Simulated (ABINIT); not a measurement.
# CsCdF3 (Pm-3m): a self-consistent loop beyond G0W0, cycle by cycle

Wanted: G0W0 and self-consistent gaps of CsCdF3 (Pm-3m), with the cost of the cycles.

Main program and level: ABINIT 10.8.3; LDA and many-body steps on it, plane waves.

### 1. The starting structure

It takes space group Pm-3m (No. 221, cubic). The conventional cell has a = 4.487 Å, b = 4.487 Å, c = 4.487 Å, α = 90.00°, β = 90.00°, γ = 90.00°. Nearest to Cs lie 12 F at 3.17 Å. Nearest to Cd lie 6 F at 2.24 Å. Nearest to F lie 2 Cd at 2.24 Å and 4 Cs at 3.17 Å. Farther neighbours and most contacts between anions are not listed.

The cell and positions are those that the Materials Project relaxed with its own functionals (PBE, PBE+U or r2SCAN), kept fixed. Spin-orbit coupling is left out unless a step names it.

### 2. Empty states on the mesh, 2×2×2 mesh, 92 bands

This step: ABINIT 10.8.3; DFT, LDA, plane waves, norm-conserving pseudopotentials.

The sums over transitions need many empty states on a uniform mesh; this step solves for them.

run.abi reads:

```
acell 3*1.0 Angstrom
rprim 
  4.486810680000 0.000000000000 0.000000000000
  0.000000000000 4.486810680000 0.000000000000
  0.000000000000 0.000000000000 4.486810680000
ntypat 3
znucl 55 48 9
natom 5
typat 1 2 3 3 3
xred 
  0.000000000000 0.000000000000 0.000000000000
  0.500000000000 0.500000000000 0.500000000000
  0.000000000000 0.500000000000 0.500000000000
  0.500000000000 0.000000000000 0.500000000000
  0.500000000000 0.500000000000 0.000000000000
pp_dirpath "pseudos"
pseudos "Cs.upf, Cd.upf, F.upf"
ecut 47
ngkpt 2 2 2
nshiftk 1
shiftk 0 0 0
kptopt 1
chksymbreak 0
iscf -2
irdden 1
istwfk *1
nband 92
nbdbuf 8
tolwfr 1e-09
nstep 60
prtvol 0
indata_prefix "in"
outdata_prefix "out"
tmpdata_prefix "tmp"
```

On the command line:

```sh
$ OMP_NUM_THREADS=1 mpirun -n 8 abinit run.abi > log
```

Numbers of over 12 decimals in the logs are rounded to 6 here.

What it wrote:

```text
.Version 10.8.3 of ABINIT. v10.8.2 released Aug 2026.

 Symmetries : space group Pm -3 m (#221); Bravais cP (primitive cubic)
[... echo of the input left out ...]
== DATASET  1 ==================================================================
-   mpi_nproc: 8, omp_nthreads: 1 (-1 if OMP is not activated)
-    --> not optimal distribution: autoparal keyword recommended in input file <--

--- !DatasetInfo
iteration_state: {dtset: 1, }
dimensions: {natom: 5, nkpt: 4, mband: 92, nsppol: 1, nspinor: 1, nspden: 1, mpw: 9448, }
cutoff_energies: {ecut:  47.0, pawecutdg:  -1.0, }
[...]
1.31096    1.33337    1.33337    1.33337    1.44468    1.44468    1.44468    1.44677
   1.44677    1.47727    1.49653    1.49653    1.49653    1.51661    1.51661    1.51661
   1.53122    1.53122    1.53122    1.57481
 prteigrs : prtvol=0 or 1, do not print more k-points.

== END DATASET(S) ==============================================================
================================================================================

 -outvars: echo values of variables after computation  --------
            nband          92
             nkpt           4
          spgroup         221
 [... the other variables as echoed above ...]

 Calculation completed.
```

The job ended after 42 s (8 MPI ranks of Arm Neoverse V2, shared host; peak memory 0.64 GiB; 5.5 min of CPU time).

Numbers from this step:

| Property | Result |
| --- | --- |
| gap | 3.083 eV |
| k of the valence top | 0.5, 0.5, 0.5 |
| k of the conduction bottom | 0, 0, 0 |
| least direct gap | 4.172 eV |
| k points computed | 4 |
| lowest point of the top converged band, above the valence top | 37.97 eV |

On this mesh the gap is 3.083 eV.

The density comes from a self-consistent run that is not shown.

### 3. Screening, 2×2×2 mesh, 84 bands, screening to 106.1 eV

The RPA dielectric matrix is built and inverted for each q.

This step: RPA screening on LDA, plane waves, norm-conserving pseudopotentials.

Changes to run.abi since step 2:

```diff
@@ -23,10 +23,11 @@
 chksymbreak 0
-iscf -2
-irdden 1
 istwfk *1
-nband 92
-nbdbuf 8
-tolwfr 1e-09
-nstep 60
-prtvol 0
+occopt 1
+irdwfk 1
+optdriver 3
+nband 84
+ecuteps 3.9
+inclvkb 2
+awtr 1
+symchi 1
 indata_prefix "in"
```

What it wrote:

```text
.Version 10.8.3 of ABINIT. v10.8.2 released Aug 2026.

 Symmetries : space group Pm -3 m (#221); Bravais cP (primitive cubic)
[... echo of the input left out ...]
== DATASET  1 ==================================================================
-   mpi_nproc: 8, omp_nthreads: 1 (-1 if OMP is not activated)

--- !DatasetInfo
iteration_state: {dtset: 1, }
dimensions: {natom: 5, nkpt: 4, mband: 84, nsppol: 1, nspinor: 1, nspden: 1, mpw: 9448, }
cutoff_energies: {ecut:  47.0, pawecutdg:  -1.0, }
electrons: {nelect:   5.00000000E+01, charge:   0.00000000E+00, occopt:   1.00000000E+00, tsmear:   1.00000000E-02, }

 SCREENING: Calculation of the susceptibility and dielectric matrices

 Based on a program developped by R.W. Godby, V. Olevano, G. Onida, and L. Reining.
 Incorporated in ABINIT by V. Olevano, G.-M. Rignanese, and M. Torrent.
.Using double precision arithmetic ; gwpc =  8

[... cell and pseudopotentials left out ...]
--------------------------------------------------------------------------------

 ==== K-mesh for the wavefunctions ====
 Number of points in the irreducible wedge :     4
[... list of points left out ...]
 Together with 48 symmetry operations and time-reversal symmetry
 yields     8 points in the full Brillouin Zone.

 ==== Q-mesh for the screening function ====
 Number of points in the irreducible wedge :     4
[... list of points left out ...]
 Together with 48 symmetry operations and time-reversal symmetry
 yields     8 points in the full Brillouin Zone.

 setmesh: FFT mesh size selected  =    36x   36x   36
          total number of points  =        46656

 vcoul_init : cutoff-mode = AUXILIARY_FUNCTION
 q-points for optical limit:   1
     1)      0.000010    0.000020    0.000030

- screening: taking advantage of time-reversal symmetry
- Maximum band index for partially occupied states nbvw = 25
- Remaining bands to be divided among processors   nbcw = 59
- Number of bands treated by each node ~7

 Number of electrons calculated from density =   50.0000; Expected =   50.0000
 average of density, n =  0.082028
 r_s =    1.4277
 omega_plasma =   27.6271 [eV]

 calculating chi0 at frequencies [eV] :
  1    0.000000E+00    0.000000E+00
  2    0.000000E+00    2.762712E+01

--------------------------------------------------------------------------------
  q-point number  1        q = ( 0.000000, 0.000000, 0.000000) [r.l.u.]
--------------------------------------------------------------------------------
[... chi0 elements left out ...]
 For q-point:  0.000010 0.000020 0.000030
  dielectric constant =   2.7037
  dielectric constant without local fields =   2.9252

  Average fulfillment of the sum rule on Im[epsilon] for q-point    1 :     33.88  [%]
[... wings left out ...]
  q-point number  2        q = ( 0.500000, 0.000000, 0.000000) [r.l.u.]
--------------------------------------------------------------------------------
[... chi0 elements left out ...]
  Average fulfillment of the sum rule on Im[epsilon] for q-point    2 :     41.90  [%]

 [... 2 further q-points ...]
```

Wall time 11 s (8 MPI ranks); peak memory 2.2 GiB.

Numbers from this step:

| Property | Result |
| --- | --- |
| ε∞ with local fields, on this mesh, along the program's q direction | 2.704 |
| the same without local fields | 2.925 |
| plasma frequency | 27.63 eV |
| plane waves in the screening matrix | 251 |

Local fields lower ε∞ by 8 %. On a Γ-centred mesh this coarse the value itself is usually too large, while a short band sum pulls it down.

### 4. G0W0

The self-energy is evaluated for the states that the input lists, and the levels follow from it, in one-shot runs by the linearised quasiparticle equation.

This step: G0W0 on LDA, plane waves, norm-conserving pseudopotentials.

Changes to run.abi since step 3:

```diff
@@ -26,8 +26,17 @@
 irdwfk 1
-optdriver 3
+optdriver 4
 nband 84
+gwcalctyp 0
+ecutsigx 47
+symsigma 1
+nkptgw 2
+kptgw 
+  0.5000000000 0.5000000000 0.5000000000
+  0.0000000000 0.0000000000 0.0000000000
+bdgw 
+  24 28
+  23 28
 ecuteps 3.9
-inclvkb 2
-awtr 1
-symchi 1
+irdscr 1
+ppmodel 1
 indata_prefix "in"
```

What it wrote:

```text
.Version 10.8.3 of ABINIT. v10.8.2 released Aug 2026.

 Symmetries : space group Pm -3 m (#221); Bravais cP (primitive cubic)
[... echo of the input left out ...]
== DATASET  1 ==================================================================
-   mpi_nproc: 8, omp_nthreads: 1 (-1 if OMP is not activated)

--- !DatasetInfo
iteration_state: {dtset: 1, }
dimensions: {natom: 5, nkpt: 4, mband: 84, nsppol: 1, nspinor: 1, nspden: 1, mpw: 9448, }
cutoff_energies: {ecut:  47.0, pawecutdg:  -1.0, }
electrons: {nelect:   5.00000000E+01, charge:   0.00000000E+00, occopt:   1.00000000E+00, tsmear:   1.00000000E-02, }

 SIGMA: Calculation of the GW corrections

 Based on a program developped by R.W. Godby, V. Olevano, G. Onida, and L. Reining.
 Incorporated in ABINIT by V. Olevano, G.-M. Rignanese, and M. Torrent.
.Using double precision arithmetic ; gwpc =  8

[... cell and pseudopotentials left out ...]
--------------------------------------------------------------------------------

 ==== K-mesh for the wavefunctions ====
 Number of points in the irreducible wedge :     4
[... list of points left out ...]
 Together with 48 symmetry operations and time-reversal symmetry
 yields     8 points in the full Brillouin Zone.

 ==== Q-mesh for screening function ====
 Number of points in the irreducible wedge :     4
[... list of points left out ...]
 Together with 48 symmetry operations and time-reversal symmetry
 yields     8 points in the full Brillouin Zone.

 vcoul_init : cutoff-mode = AUXILIARY_FUNCTION
 q-points for optical limit:   1
     1)      0.000010    0.000020    0.000030
 setmesh: FFT mesh size selected  =    54x   54x   54
          total number of points  =       157464

 Number of electrons calculated from density =   50.0000; Expected =   50.0000
 average of density, n =  0.082028
 r_s =    1.4277
 omega_plasma =   27.6271 [eV]

 === KS Band Gaps ===
  >>>> For spin  1
   Minimum direct gap =   4.1725 [eV], located at k-point      :   0.0000  0.0000  0.0000
   Fundamental gap    =   3.0826 [eV], Top of valence bands at :   0.5000  0.5000  0.5000
                                       Bottom of conduction at :   0.0000  0.0000  0.0000
 SIGMA fundamental parameters:
 PLASMON POLE MODEL  1
 number of plane-waves for SigmaX                 9435
 number of plane-waves for SigmaC and W            251
 number of plane-waves for wavefunctions          9435
 number of bands                                    84
 number of independent spin polarizations            1
 number of spinorial components                      1
 number of k-points in IBZ                           4
 number of q-points in IBZ                           4
 number of symmetry operations                      48
 number of k-points in BZ                            8
 number of q-points in BZ                            8
 number of frequencies for dSigma/dE                 9
 frequency step for dSigma/dE [eV]                0.25
 number of omega for Sigma on real axis              0
 max omega for Sigma on real axis  [eV]           0.00
 zcut for avoiding poles [eV]                     0.10

 EPSILON^-1 parameters (SCR file):
 dimension of the eps^-1 matrix on file            251
 dimension of the eps^-1 matrix used               251
 number of plane-waves for wavefunctions          9435
 number of bands                                    84
 number of q-points in IBZ                           4
 number of frequencies                               2
 number of real frequencies                          1
 number of imag frequencies                          1

 matrix elements of self-energy operator (all in [eV])

 Perturbative Calculation

--- !SelfEnergy_ee
iteration_state: {dtset: 1, }
kpoint     : [   0.500,    0.500,    0.500, ]
spin       : 1
KS_gap     :    7.032
QP_gap     :   10.042
Delta_QP_KS:    3.010
data: !SigmaeeData |
     Band     E0 <VxcDFT>   SigX SigC(E0)      Z dSigC/dE  Sig(E)    E-E0       E
       24   1.776 -25.210 -31.721   5.111   0.801  -0.248 -26.331  -1.121   0.655
       25   1.776 -25.210 -31.721   5.111   0.801  -0.248 -26.331  -1.121   0.655
       26   8.808 -10.170  -5.012  -2.991   0.872  -0.147  -8.281   1.889  10.697
       27   8.808 -10.170  -5.012  -2.991   0.872  -0.147  -8.281   1.889  10.697
       28   8.808 -10.170  -5.012  -2.991   0.872  -0.147  -8.281   1.889  10.697

--- !SelfEnergy_ee
iteration_state: {dtset: 1, }
kpoint     : [   0.000,    0.000,    0.000, ]
spin       : 1
KS_gap     :    4.172
QP_gap     :    7.631
Delta_QP_KS:    3.458
data: !SigmaeeData |
     Band     E0 <VxcDFT>   SigX SigC(E0)      Z dSigC/dE  Sig(E)    E-E0       E
       23   0.686 -21.440 -28.669   5.542   0.786  -0.272 -22.766  -1.326  -0.641
       24   0.686 -21.440 -28.669   5.542   0.786  -0.272 -22.766  -1.326  -0.641
       25   0.686 -21.440 -28.669   5.542   0.786  -0.272 -22.766  -1.326  -0.641
       26   4.858 -12.789  -7.394  -2.931   0.865  -0.156 -10.657   2.132   6.990
       27   9.186  -8.532  -3.718  -2.918   0.878  -0.138  -6.866   1.666  10.851
       28   9.186  -8.532  -3.718  -2.918   0.878  -0.138  -6.866   1.666  10.851

== END DATASET(S) ==============================================================
================================================================================

 -outvars: echo values of variables after computation  --------
           etotal      0.0000000000E+00
            nband          84
             nkpt           4
          spgroup         221
 [... the other variables as echoed above ...]

 Calculation completed.
```

Wall time 5 s (8 MPI ranks); peak memory 1.4 GiB; 39 s of CPU time.

Numbers from this step:

- G0W0 gap on the points computed: 6.335 eV
- starting gap on the mesh: 3.083 eV
- k of the valence top: 0.5, 0.5, 0.5
- k of the conduction bottom: 0, 0, 0
- Z at the valence top: 0.801
- Z at the conduction bottom: 0.865
- least direct G0W0 gap on the computed points: 7.631 eV

The gap on the mesh goes from 3.08 eV to 6.33 eV, a correction of +3.25 eV.

### 5. evGW0, cycle 1

This step: evGW0 on LDA, plane waves, norm-conserving pseudopotentials.

Changes to run.abi since step 4:

```diff
@@ -28,12 +28,16 @@
 nband 84
-gwcalctyp 0
+gwcalctyp 10
 ecutsigx 47
 symsigma 1
-nkptgw 2
+nkptgw 4
 kptgw 
+  0.0000000000 0.0000000000 0.0000000000
+  0.5000000000 0.0000000000 0.0000000000
+  0.5000000000 0.5000000000 0.0000000000
   0.5000000000 0.5000000000 0.5000000000
-  0.0000000000 0.0000000000 0.0000000000
 bdgw 
-  24 28
-  23 28
+  9 45
+  9 45
+  9 45
+  9 45
 ecuteps 3.9
```

What it wrote:

```text
.Version 10.8.3 of ABINIT. v10.8.2 released Aug 2026.

 Symmetries : space group Pm -3 m (#221); Bravais cP (primitive cubic)
[... echo of the input left out ...]
== DATASET  1 ==================================================================
-   mpi_nproc: 8, omp_nthreads: 1 (-1 if OMP is not activated)

--- !DatasetInfo
iteration_state: {dtset: 1, }
dimensions: {natom: 5, nkpt: 4, mband: 84, nsppol: 1, nspinor: 1, nspden: 1, mpw: 9448, }
cutoff_energies: {ecut:  47.0, pawecutdg:  -1.0, }
electrons: {nelect:   5.00000000E+01, charge:   0.00000000E+00, occopt:   1.00000000E+00, tsmear:   1.00000000E-02, }

 SIGMA: Calculation of the GW corrections

 Based on a program developped by R.W. Godby, V. Olevano, G. Onida, and L. Reining.
 Incorporated in ABINIT by V. Olevano, G.-M. Rignanese, and M. Torrent.
.Using double precision arithmetic ; gwpc =  8

[... cell and pseudopotentials left out ...]
--------------------------------------------------------------------------------

 ==== K-mesh for the wavefunctions ====
 Number of points in the irreducible wedge :     4
[... list of points left out ...]
 Together with 48 symmetry operations and time-reversal symmetry
 yields     8 points in the full Brillouin Zone.

 ==== Q-mesh for screening function ====
 Number of points in the irreducible wedge :     4
[... list of points left out ...]
 Together with 48 symmetry operations and time-reversal symmetry
 yields     8 points in the full Brillouin Zone.

 vcoul_init : cutoff-mode = AUXILIARY_FUNCTION
 q-points for optical limit:   1
     1)      0.000010    0.000020    0.000030
 setmesh: FFT mesh size selected  =    54x   54x   54
          total number of points  =       157464

 Number of electrons calculated from density =   50.0000; Expected =   50.0000
[...]
--- !SelfEnergy_ee
iteration_state: {dtset: 1, }
kpoint     : [   0.500,    0.500,    0.000, ]
spin       : 1
KS_gap     :    6.293
QP_gap     :    9.745
Delta_QP_KS:    3.452
data: !SigmaeeData |
     Band     E_DFT   <VxcDFT>   E(N-1)  <Hhartree>   SigX  SigC[E(N-1)]    Z     dSigC/dE  Sig[E(N)]  DeltaE  E(N)_pert E(N)_diago
[...]
--- !SelfEnergy_ee
iteration_state: {dtset: 1, }
kpoint     : [   0.500,    0.500,    0.500, ]
spin       : 1
KS_gap     :    7.032
QP_gap     :   10.042
Delta_QP_KS:    3.010
data: !SigmaeeData |
     Band     E_DFT   <VxcDFT>   E(N-1)  <Hhartree>   SigX  SigC[E(N-1)]    Z     dSigC/dE  Sig[E(N)]  DeltaE  E(N)_pert E(N)_diago
[...]
44    19.109   -13.047    19.109    32.156    -3.286    -4.457     0.869    -0.151    -8.438     4.609    23.717    24.412
       45    19.109   -13.047    19.109    32.156    -3.286    -4.457     0.869    -0.151    -8.438     4.609    23.717    24.412

 New Fermi energy :        1.415229E-01 Ha ,    3.851035E+00 eV

 === QP Band Gaps ===
  >>>> For spin  1
   Minimum direct gap =   8.3242 [eV], located at k-point      :   0.0000  0.0000  0.0000
   Fundamental gap    =   6.9436 [eV], Top of valence bands at :   0.5000  0.5000  0.0000
                                       Bottom of conduction at :   0.0000  0.0000  0.0000

 writing QP data on file : out_QPS

 Convergence of QP corrections
 >>>>> For spin  1 <<<<<
.  kptgw no:  1; Maximum DeltaE = (   2.445  -0.001) for band index: 33
.  kptgw no:  2; Maximum DeltaE = (   2.485   0.000) for band index: 36
.  kptgw no:  3; Maximum DeltaE = (   2.227   0.000) for band index: 34
.  kptgw no:  4; Maximum DeltaE = (   2.108  -0.000) for band index: 34

== END DATASET(S) ==============================================================
================================================================================

 -outvars: echo values of variables after computation  --------
           etotal      0.0000000000E+00
            nband          84
             nkpt           4
          spgroup         221
 [... the other variables as echoed above ...]

 Calculation completed.
```

The job ended after 31 s (8 MPI ranks; peak memory 5.2 GiB; 4.1 min of CPU time).

Numbers from this step:

```
quasiparticle gap on the mesh                         : 6.944 eV
gap of the density functional on the mesh             : 3.083 eV
k of the valence top                                  : 0.5, 0.5, 0
k of the conduction bottom                            : 0, 0, 0
Z at the valence top                                  : 0.802
Z at the conduction bottom                            : 0.865
least direct quasiparticle gap on the computed points : 8.324 eV
```

Against G0W0 in ABINIT (2×2×2 mesh, 84 bands, screening to 106.1 eV, Godby-Needs plasmon pole), the gap moves by +0.609 eV. This first cycle still uses the starting levels; it takes the full correction, at all points of the mesh, and its linearised value is 6.334 eV.

### 6. evGW0, cycle 2

The corrected levels of the last cycle go back in.

Changes to run.abi since step 5:

```diff
@@ -45,2 +45,3 @@
 ppmodel 1
+irdqps 1
 indata_prefix "in"
```

What it wrote:

```text
.Version 10.8.3 of ABINIT. v10.8.2 released Aug 2026.

 Symmetries : space group Pm -3 m (#221); Bravais cP (primitive cubic)
[... echo of the input left out ...]
== DATASET  1 ==================================================================
-   mpi_nproc: 8, omp_nthreads: 1 (-1 if OMP is not activated)

--- !DatasetInfo
iteration_state: {dtset: 1, }
dimensions: {natom: 5, nkpt: 4, mband: 84, nsppol: 1, nspinor: 1, nspden: 1, mpw: 9448, }
cutoff_energies: {ecut:  47.0, pawecutdg:  -1.0, }
[...]
.  kptgw no:  2; Maximum DeltaE = (  -0.129   0.002) for band index: 37
.  kptgw no:  3; Maximum DeltaE = (  -0.071  -0.000) for band index: 37
.  kptgw no:  4; Maximum DeltaE = (  -0.097  -0.000) for band index: 36

== END DATASET(S) ==============================================================
================================================================================

 -outvars: echo values of variables after computation  --------
           etotal      0.0000000000E+00
            nband          84
             nkpt           4
          spgroup         221
 [... the other variables as echoed above ...]

 Calculation completed.
```

Elapsed: 31 s, on 8 MPI ranks; peak memory 5.2 GiB; 4.1 min of CPU time.

This step gave:

```yaml
quasiparticle_gap_on_the_mesh: 6.821 eV
gap_of_the_density_functional_on_the_mesh: 3.083 eV
k_of_the_valence_top: 0.5, 0.5, 0
k_of_the_conduction_bottom: 0, 0, 0
least_direct_quasiparticle_gap_on_the_computed_points: 8.192 eV
```

Against the cycle before, the gap moves by −0.123 eV.

(Continued in part 2 of 3.)

[Paths, hosts, dates, memory and timing lines, banners, echoed tables and standing remarks are left out of the program output.]

[Logs are printed without paths, hosts, clocks, repeated set-up lines and the standing remarks that a program may print on its own settings, such as how far it seeks lower states.]

[Runs of the session that timed out or met a known fault of the program may be left out.]

[Hosts, paths, dates, database ids (printed as entryN), source tags and the programs' standing remarks are cut or masked in the printed files.]

[G0W0 gaps are taken among the corrected bands and points alone; a level outside them can change the order at an edge.]

[Where the unnamed code stands beside ABINIT at settings called matched, ABINIT's density can come from a denser mesh and the files from another edition; pairs whose starting gaps differed by over 0.03 eV were left out, so agreement reads better than it is.]
